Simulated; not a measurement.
**The InAs/GaSb superlattice along [001]: levels across the interface**

Wanted: how the levels line up in the InAs/GaSb superlattice along [001]. Spin–orbit coupling is left out of the bands throughout.

Main program and level: unnamed code; DFT, LDA, plane-wave PAW, default files, scalar-relativistic.

Report form: the programs' logs are mostly left out.

### 1. The starting structure

The cell holds 16 atoms: 4 In, 4 As, 4 Ga and 4 Sb. Its edges and angles: a = 4.268 Å, b = 4.268 Å, c = 24.151 Å, α = 90.0°, β = 90.0°, γ = 90.0°. It derives from InAs and GaSb. How the cell was made: superlattice; lower half InAs; upper half GaSb; 8 atomic planes a side; in-plane lattice 6.036 Å as the cubic edge. The structure's axis is c.

### 2. Layer-resolved bands, DOS and potential

The main run: states along the in-plane path, weighed by the side they lie on, with the projected DOS and the planar potential.

input.yaml

```yaml
crystal:
  lattice:
    - [4.2680965312, 0.0, 0.0]
    - [0.0, 4.2680965312, 0.0]
    - [0.0, 0.0, 24.1513963532]
  atoms:
    - { symbol: In, position: [0.0, 0.0, 0.0017956336] }
    - { symbol: As, position: [0.5, 0.0, 0.0638323353] }
    - { symbol: In, position: [0.5, 0.5, 0.1264496069] }
    - { symbol: As, position: [0.0, 0.5, 0.1885203549] }
    - { symbol: In, position: [0.0, 0.0, 0.2509156054] }
    - { symbol: As, position: [0.5, 0.0, 0.31306141] }
    - { symbol: In, position: [0.5, 0.5, 0.3752675596] }
    - { symbol: As, position: [0.0, 0.5, 0.438016417] }
    - { symbol: Ga, position: [0.0, 0.0, 0.491698886] }
    - { symbol: Sb, position: [0.5, 0.0, 0.5542615422] }
    - { symbol: Ga, position: [0.5, 0.5, 0.6167213926] }
    - { symbol: Sb, position: [0.0, 0.5, 0.6793589826] }
    - { symbol: Ga, position: [0.0, 0.0, 0.7420728677] }
    - { symbol: Sb, position: [0.5, 0.0, 0.804631038] }
    - { symbol: Ga, position: [0.5, 0.5, 0.8675799666] }
    - { symbol: Sb, position: [0.0, 0.5, 0.9295611952] }
kpoints:
  mp_grid: { grid: [6, 6, 1] }
scf:
  occupations: { method: fermi_dirac, width: 0.02 }
  n_extra_bands: 22
hamiltonian:
  xc: lda
  pseudopotentials: { kind: paw }
output:
  forces: true
  stress: true
  write_potential: true
  volumetric_format: []
  dos:
    projected: true
    de: 0.05
    e_range: [-30, 12]
    nscf_kmesh: { grid: [10, 10, 2] }
    method: { smearing: { sigma: 0.1, scheme: gaussian } }
  eigenstates:
    kpoints:
      - [0.5, 0.5, 0.0]
      - [0.46428571, 0.46428571, 0.0]
      - [0.42857143, 0.42857143, 0.0]
      - [0.39285714, 0.39285714, 0.0]
      - [0.35714286, 0.35714286, 0.0]
      - [0.32142857, 0.32142857, 0.0]
      # [... 26 more points ...]
      - [0.5, 0.4, 0.0]
      - [0.5, 0.45, 0.0]
    e_range: [-8.0, 6.0]
    unfold:
      supercell_matrix: [[1, 0, 0], [0, 1, 0], [0, 0, 1]]
      layers: { axis: 3, edges: [0.12486, 0.30648, 0.62311, 0.80648] }
```

The run is started by

```bash
> dft run input.yaml --threads 2 --pin off --max-ram 8192MiB --backend cpu --events-out ev --progress --plain --runs-dir out
```

Wall time 5.9 min (2 threads of Intel Xeon at 2.80GHz (Skylake/Cascade Lake), shared host); peak memory 2.5 GiB.

This step gave:

```yaml
free_energy: -81097.0316 eV
energy_at_zero_smearing: -81097.0310 eV
smearing_term_ts: 0.001111 eV
fermi_energy: 7.905 eV
symmetry_operations: 4
pressure: 0.07938 GPa
zero_of_energy: valence-band maximum
share_of_occupied_states_in_no_projected_shell: 0.0016 of the occupied states in the window
```

A(k,E), total over k along the path and E. Zero: top of the filled bands on the mesh.

Ten even steps from '_' (0.2 eV⁻¹) to '@' (12.4 eV⁻¹), each cell a mean:
```
::::..::..__::::==----==--::::::----++****************++======::::::::
__..--::..::::::==**==----------==++**--::..........--==--::--++--..__
..::::--++====++--++**++============::____________..::::----::::----..
##++====++++++======++++====--====--::::::::::::::::::::--==--::::==##
::--====--::....::::--==++++++++==----==----::::------======++++++--::
----::::......______..::--======------::::--::::::..::..____..::------
________________________..::::::::....::::::::::..::__________________
______________________....::--::::..........__....____________________
__________________::::--============----::::........__________________
____________..::====--------------::----======++++==--..______________
________..::====--------==========----==++****++==++**++==::__________
....::--****==------::====++++++========----::--==--==++++**++--::....
##%%@@##==----::::==++++**++++++**==--::....::::::--==++++==++%%@@%%##
@@%%++====----====++++==::......::==----::::....::::::--++****++**%%@@
::::--====----------::______..____..::::::....____________..::----::::
__________....::::..__..............__::....__________________________
__________..::::........__________....__......________________________
________::::::::::..__________________::....::..::::::......__________
::::--------::::........................::------==============--::::::
--------::::::........______________....::::--------------======------
----::::....________________________________________________..::------
______________________________________________________________________
```
Columns: k along the path (Å⁻¹) from 0 to 2.51; rows upwards: E (eV) from -7.65 to 4.03.

A(k,E), InAs middle over k along the path and E. Zero: top of the filled bands on the mesh.

Ten even steps from '_' (0.03 eV⁻¹) to '@' (2.32 eV⁻¹), each cell a mean:
```
--::..::....::--==::--====--::::--==++**====------==**++======::::::--
__..--::..::::..==**==::::--::----==++::....______..::----::--++--..__
::----==++====++--==**==----::----==..____________....::==----::==--::
##++======++++====--==**++======++::................::::--====::::++##
::--==--::::......::::--++******==--====--::::::------------==++==--::
::::::....__________..::::------::::::..::--::::::......____....::::::
________________________............................__________________
______________________....::::::....__________________________________
__________________..::------==--------::....__________________________
______________::--==------==--==----==========++++--::..______________
________..::====----------------==----==++**##****####==--..__________
....::--****++==----::--==++++++==++======--::------==**++**++--......
**##%%##++------::==++++**++++++**----......::::::::--==++++++%%%%##**
@@%%**==================::......::==----::::........::::==****++**%%@@
::::------------::--::______..____..--::::....____________..::::::::::
____________..::::..__..::......::..__::....__________________________
__________..::::....::..__________..::....::..________________________
______..::--::::::..______......____..::::..::::--::::::::....________
----==++==----::::::::::::::..::::::::::--====++++++++****##****==----
++++==::::......______________________........::::::........::--==++++
______________________________________________________________________
______________________________________________________________________
```
Columns: k along the path (Å⁻¹) from 0 to 2.51; rows upwards: E (eV) from -7.65 to 4.03.

A(k,E), GaSb middle over k along the path and E. Zero: top of the filled bands on the mesh.

Values in eV⁻¹, 12 rows by 16 columns, each cell a mean:
```
0.47 0.45 0.34 0.72 1.14 0.82 0.67 0.84 1.42 1.32 1.36 1.35 1.33 0.84 0.78 0.49
0.76 0.82 1.05 1.01 1.35 1.25 1.10 1.12 0.57 0.28 0.33 0.41 0.60 0.73 0.58 0.74
0.97 0.96 0.70 0.52 0.59 1.25 1.10 1.11 0.90 0.78 0.66 0.67 0.77 0.93 1.14 0.99
0.39 0.28 0.17 0.11 0.13 0.38 0.88 0.65 0.42 0.42 0.42 0.33 0.16 0.12 0.23 0.39
0.08 0.07 0.08 0.17 0.48 0.76 1.00 0.86 0.75 0.54 0.37 0.26 0.12 0.08 0.07 0.08
0.10 0.14 0.45 0.86 0.81 0.82 0.80 0.78 0.75 1.16 1.41 1.41 0.95 0.38 0.14 0.10
0.94 1.27 1.14 0.80 0.86 1.19 1.32 1.22 0.90 0.57 0.57 0.70 1.09 1.21 1.28 0.95
1.63 1.18 0.94 0.98 1.03 0.57 0.28 0.46 0.74 0.51 0.37 0.37 0.55 1.04 1.21 1.63
0.19 0.27 0.37 0.51 0.33 0.32 0.31 0.32 0.33 0.43 0.18 0.09 0.10 0.14 0.20 0.18
0.09 0.15 0.45 0.40 0.29 0.18 0.19 0.19 0.30 0.39 0.45 0.38 0.32 0.19 0.11 0.09
0.48 0.82 0.66 0.48 0.40 0.32 0.28 0.31 0.43 0.64 0.91 1.06 1.11 1.18 0.97 0.48
0.84 0.46 0.25 0.15 0.11 0.11 0.11 0.11 0.11 0.12 0.13 0.14 0.14 0.17 0.40 0.85
```
Columns: k along the path (Å⁻¹) from 0 to 2.51; rows upwards: E (eV) from -7.65 to 4.03.

Peaks of A(k,E) at the labelled points: for each region the eleven nearest the zero at most, each over 6 % of that point's highest, less those above the energy where the solved bands run out; weight and spread sum the levels within three half widths or 0.3 eV, so near peaks share levels. Peaks of the spectral function, the first 40 of 74 rows:

```
point    weight on  E (eV)  A (1/eV)  weight near the peak  rms spread of levels (eV)
    M        total   -6.87     6.395                     4                      0.061
    M        total   -6.15     6.423                     4                      0.061
    M        total   -2.99     15.84                    16                      0.247
    M        total    1.17     6.871                     4                      0.022
    M        total    2.19     11.27                     8                      0.092
    M        total    3.91     4.834                     4                      0.149
    M  InAs middle   -6.17     2.261                 1.453                      0.039
    M  InAs middle   -2.99     3.117                 2.898                      0.224
    M  InAs middle    1.17     0.938                 0.525                       0.02
    M  InAs middle    2.25     2.104                 1.634                      0.106
    M  InAs middle    3.91     0.909                 0.733                      0.148
    M  GaSb middle   -6.85     2.259                 1.447                      0.035
    M  GaSb middle   -2.99     2.732                 2.943                      0.265
    M  GaSb middle    1.19      1.58                 0.945                      0.022
    M  GaSb middle    2.17     1.839                 1.278                       0.09
    Γ        total   -4.07     3.543                     2                      0.011
    Γ        total   -2.37     9.679                     8                      0.195
    Γ        total   -1.71     7.859                     6                      0.235
    Γ        total   -0.73     7.356                     5                      0.172
    Γ        total   -0.07     5.793                     4                      0.147
    Γ        total    1.05     6.107                     6                      0.231
    Γ        total    1.49     6.602                    10                      0.391
    Γ        total    1.91     6.717                     7                      0.306
    Γ        total    2.75     5.952                     6                      0.268
    Γ        total    3.13     5.544                     6                      0.267
    Γ  InAs middle   -5.67     0.772                 0.474                       0.03
    Γ  InAs middle   -4.07     0.706                 0.402                      0.011
    Γ  InAs middle   -2.39       1.9                 1.505                      0.171
    Γ  InAs middle   -1.71     1.368                 1.068                      0.239
    Γ  InAs middle   -0.77     1.599                 1.055                      0.164
    Γ  InAs middle   -0.15     0.854                 0.638                      0.244
    Γ  InAs middle    1.53     1.457                  1.83                       0.29
    Γ  InAs middle    1.89      1.69                 1.738                      0.289
    Γ  InAs middle    2.41     0.819                  1.33                      0.346
    Γ  InAs middle    3.33     0.808                  0.66                      0.238
    Γ  GaSb middle   -5.69     0.444                 0.261                      0.042
    Γ  GaSb middle   -4.07     0.586                 0.329                      0.011
    Γ  GaSb middle   -2.35     2.023                 1.462                      0.148
    Γ  GaSb middle   -1.71     1.382                  1.03                      0.236
    Γ  GaSb middle   -0.71     1.217                  0.96                      0.246
```

The DOS has structure finer than the step of the table below, so its rows give means over 1 eV, whole bins alone (the curve runs from -29.9 to 3.81 eV). Peaks (eV: height): total -28.6: 172, -15.1: 183, -14.6: 129; As 4p -5.9: 4.07, -1.8: 4.74, 2.2: 2.09, 3.5: 1.41; Sb 5p -3.5: 3.00, -2.5: 3.96, -1.6: 3.81, -1.2: 3.52; Ga 4p -3.5: 2.23, -2.5: 2.59, 2.7: 2.04, 3.6: 4.42; In 5p -3.4: 1.94, -2.5: 2.21, 2.0: 2.26, 3.6: 3.52.

DOS against E, zero at the top of the filled bands on the mesh; means over each step; 7 of 12 lines; values in states/eV/cell:

```
E (eV)  total   As 4p    Sb 5p    Ga 4p    In 5p    As 4s    Sb 5s
   -29   34.2  7.9e-5   6.6e-4   0.0317  0.00281   1.2e-5   7.8e-5
   -28   5.81  1.8e-5   8.6e-5  0.00413  0.00119        0   1.1e-5
   -27      0       0        0        0        0        0        0
   -26      0       0        0        0        0        0        0
   -25      0       0        0        0        0        0        0
   -24      0       0        0        0        0        0        0
   -23      0       0        0        0        0        0        0
   -22      0       0        0        0        0        0        0
   -21      0       0        0        0        0        0        0
   -20      0       0        0        0        0        0        0
   -19      0       0        0        0        0        0        0
   -18      0       0        0        0        0        0        0
   -17      0       0        0        0        0        0        0
   -16      0       0        0        0        0        0        0
   -15   68.2   0.155   0.0957   0.0217   0.0604    0.383    0.110
   -14   11.8  0.0393  0.00397   8.5e-4  0.00267  0.00487  0.00173
   -13      0       0        0        0        0        0        0
   -12   1.23  0.0206  0.00893   0.0381    0.114    0.618   0.0809
   -11   6.28  0.0879   0.0874    0.350    0.829     2.94    0.745
   -10   6.24  0.0355    0.161    0.820    0.529     1.42     2.30
    -9   2.25  0.0105   0.0322    0.508   0.0823   0.0386     1.40
    -8      0       0        0        0        0        0        0
    -7   1.78   0.126    0.567   0.0505   0.0134   0.0159   0.0495
    -6   8.53    2.09     1.47    0.435    0.302    0.173    0.353
    -5   3.20   0.819    0.515    0.169    0.133    0.191    0.223
    -4   3.41   0.863    0.843    0.563    0.340    0.129    0.144
    -3   10.9    3.45     2.85     2.00     1.80    0.110    0.143
    -2   12.5    4.39     3.59     2.13     1.79   0.0695   0.0946
    -1   6.81    2.35     2.42     1.07    0.729   0.0210   0.0323
     0  0.899   0.222    0.424   0.0949   0.0826   0.0131  0.00988
     1   3.70   0.403    0.593    0.537    0.536    0.299    0.228
     2   11.2    1.49     1.82     1.58     1.80    0.601    0.610
     3   7.95    1.09     1.03     1.81     1.41    0.243    0.416
```

Simulated valence spectra by photon energy, shown to 13 eV, since a deeper line would dwarf them at some energies; the 100 % can be that line's tail at the edge; this run's widths, added to any smearing of the DOS itself: Gaussian 0.2 eV, Lorentzian 0.05 eV plus 0.05 an eV of depth. Table of intensity by binding energy, zero at the top of the filled bands on the mesh; values in % of the maximum within 13 eV:

```
binding energy (eV)  21.2 eV  60 eV  900 eV  1486.7 eV  5414.7 eV
                 -1    0.837   2.11    2.28       2.50       1.69
                  0     7.33   2.96    5.48       7.03       7.34
                  1     58.3   8.11    29.3       40.5       46.1
                  2     95.7   11.4    47.6       66.1       75.8
                  3     74.9   9.99    40.1       55.8       66.0
                  4     16.6   5.94    14.7       19.7       24.4
                  5     18.1   7.49    19.6       26.9       36.4
                  6     41.8   11.3    39.3       55.6       80.1
                  7     7.30   7.95    13.7       17.4       20.4
                  8     1.58   8.87    10.7       11.9       10.0
                  9     3.10   13.6    21.9       27.0       34.0
                 10     6.39   24.7    44.8       58.1       79.3
                 11     4.76   36.1    55.9       69.8       83.6
                 12        -   45.5    51.9       55.4       39.7
```

Maxima picked by a test of local sharpness, so broad peaks and shoulders can be missing; peaks within 0.45 eV of a curve's cut are left out. Valence peaks, by row:

```
photon energy (eV)  binding energy (eV)  height (% of the maximum within 13 eV)  main shell  its share (%)
              21.2                10.46                                   6.871       In 5p          40.66
              21.2                5.962                                   42.28       As 4p          66.82
              21.2                2.412                                     100       As 4p          52.67
              21.2                1.762                                   98.52       As 4p          53.95
                60                28.61                                    1310       Sb 4d          99.88
                60                14.61                                    1480       In 4d          87.71
                60                6.012                                   11.29       In 4d          34.31
                60                1.762                                   11.85       In 4d          33.27
               900                28.61                                   817.2       Sb 4d          99.77
               900                14.71                                    1447       In 4d          66.72
               900                10.61                                   60.08       In 4d          33.83
               900                5.962                                   39.44       As 4p          27.97
               900                2.412                                   50.11       As 4p          41.03
               900                1.762                                   48.82       As 4p           42.5
              1487                28.61                                   929.2       Sb 4d          99.81
              1487                14.66                                    1434       In 4d          77.76
              1487                10.61                                   77.41       As 4s          37.46
              1487                5.962                                   55.82       As 4p          26.41
              1487                2.412                                   69.81       As 4p          39.37
              1487                1.762                                   67.79       As 4p          40.91
              5415                28.61                                   475.5       Sb 4d          99.83
              5415                14.61                                   609.3       In 4d          89.32
              5415                10.56                                     100       As 4s           51.9
              5415                5.962                                   80.33       In 5s          35.09
              5415                2.462                                   81.06       Sb 5p          39.58
              5415                1.762                                   77.63       Sb 5p           41.7
```

The planar mean, electrostatic potential oscillates, so the rows of the table below give means over windows of 2.98 Å about each position, cut where the curve ends. Its maxima inside the range that stand out by 2 % of the span (Å: eV): 1.5: -0.046, 4.6: -0.0325, 7.6: 0.0067, 10.6: -0.132, 12.1: -1.97, 15.2: -2.00, 17.6: -2.00, 20.7: -1.99, 23.3: -1.76. Its minima: 3.0: -4.48, 6.1: -4.47, 9.1: -4.47, 11.3: -2.55, 13.4: -3.46, 16.4: -3.49, 19.4: -3.49, 22.4: -3.37.

From the top of the filled bands on the mesh. Table of planar mean, electrostatic potential by z; means over each step:

```
z (Å)  planar mean, electrostatic potential (eV)
 1.49                                      -2.35
 4.47                                      -2.33
 7.45                                      -2.32
10.43                                      -2.15
13.41                                      -2.59
16.39                                      -2.61
19.37                                      -2.61
22.35                                      -2.59
```

[end of part 1 of 3]

[Logs are printed without paths, hosts, clocks, repeated set-up lines and the standing remarks that a program may print on its own settings, such as how far it seeks lower states.]

[Hosts, paths, dates, database ids (printed as entryN), source tags and the programs' standing remarks are cut or masked in the printed files.]

[Maps of the electrostatic potential energy from the program leave out the sawtooth potential of an applied field or a dipole correction, so their vacuum need not be flat; work functions include it.]
